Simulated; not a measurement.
## PbS (Galena, Fm-3m): in-plane stress against strain, fitted and tested on a withheld row

The database entry behind the starting cell differs from later determinations by our own check (about 0.1 % short), so it need not match the best structure at ambient conditions.

System: PbS (Galena, Fm-3m), 1 S and 1 Pb in the cell. From the study “PbS (Galena, Fm-3m) under biaxial strain in the (111) plane”.

Method: DFT LDA, scalar-relativistic, plane waves, PAW; PAW set soft_1. Settings shared by all rows: cutoff 420 eV, Gaussian occupations, smearing width 0.01 eV. Spin-orbit coupling is left out, which can matter for the heavy elements here. The PAW files were made for PBE; the program adapts parts of them to the functional of the run, but their partial waves stay those of PBE, an approximation that was not tested in this session. Only the zone centre was solved, so an instability at another wavevector cannot show here.

Stress is positive in compression; energies are extrapolated to zero smearing, and E0 is that at rest; imaginary frequencies occur in the series; the edges not held and the atoms are relaxed in each cell; all runs use 12×12×12 k points and Gaussian smearing of 0.01 eV.

Computed values, one withheld:

```
strain (%)  in-plane stress (GPa)
        -4                  3.684
        -3                  2.695
        -2                  1.745
        -1                      ?
         0                 -0.002
         1                 -0.833
         2                 -1.649
         3                 -2.422
         4                 -3.155
```

Q: Fit the rows given and predict the in-plane stress at strain = -1 %.

**Law.** Hooke's law makes the stress proportional to the strain at first, and higher-order elasticity bends the line, so a cubic is fitted; stress is positive in compression. In symbols, σ = c0 + c1 x + c2 x² + c3 x³, x in %, with in-plane stress in GPa.

**Fit.** Least squares on 8 rows gives c0 = -0.011156, c1 = -0.84676, c2 = 0.016941 and c3 = -5.3060e-4.

```
strain (%)  computed      fit  computed − fit
        -4     3.684   3.6809          0.0031
        -3     2.695   2.6959         -0.0009
        -2     1.745   1.7544         -0.0094
         0    -0.002  -0.0112          0.0092
         1    -0.833  -0.8415          0.0085
         2    -1.649  -1.6412         -0.0078
         3    -2.422  -2.4133         -0.0087
         4    -3.155  -3.1611          0.0061
```

The slope at zero strain gives a biaxial modulus of −100 c1 = 84.7 GPa in the (111) plane.

**Prediction.** At strain = -1 % the law predicts 0.8531 GPa. The computed value is 0.856 GPa, 0.0029 above the prediction (0.3 % of it). The row lies between fitted rows, so this is an interpolation. The miss is smaller than the rms residual of the fit, 0.0073.

Wall times in the study that this comes from, which may hold more runs than are used here (LDA, PbS, 2 atoms, cutoff 420 eV), all on 4 threads of Intel Xeon at 2.50GHz (Skylake/Cascade Lake), shared host:

| run | k-mesh | runs | wall time |
| --- | --- | --- | --- |
| cell relaxation | 10×10×10 | 1 | 14 s |
| cell relaxation | 12×12×12 | 9 | 9.3 to 33 s each |
| DFPT phonons | 12×12×12 | 9 | 28 to 63 s each |

[Logs are printed without paths, hosts, clocks, repeated set-up lines and the standing remarks that a program may print on its own settings, such as how far it seeks lower states.]

[Hosts, paths, dates, database ids (printed as entryN), source tags and the programs' standing remarks are cut or masked in the printed files.]
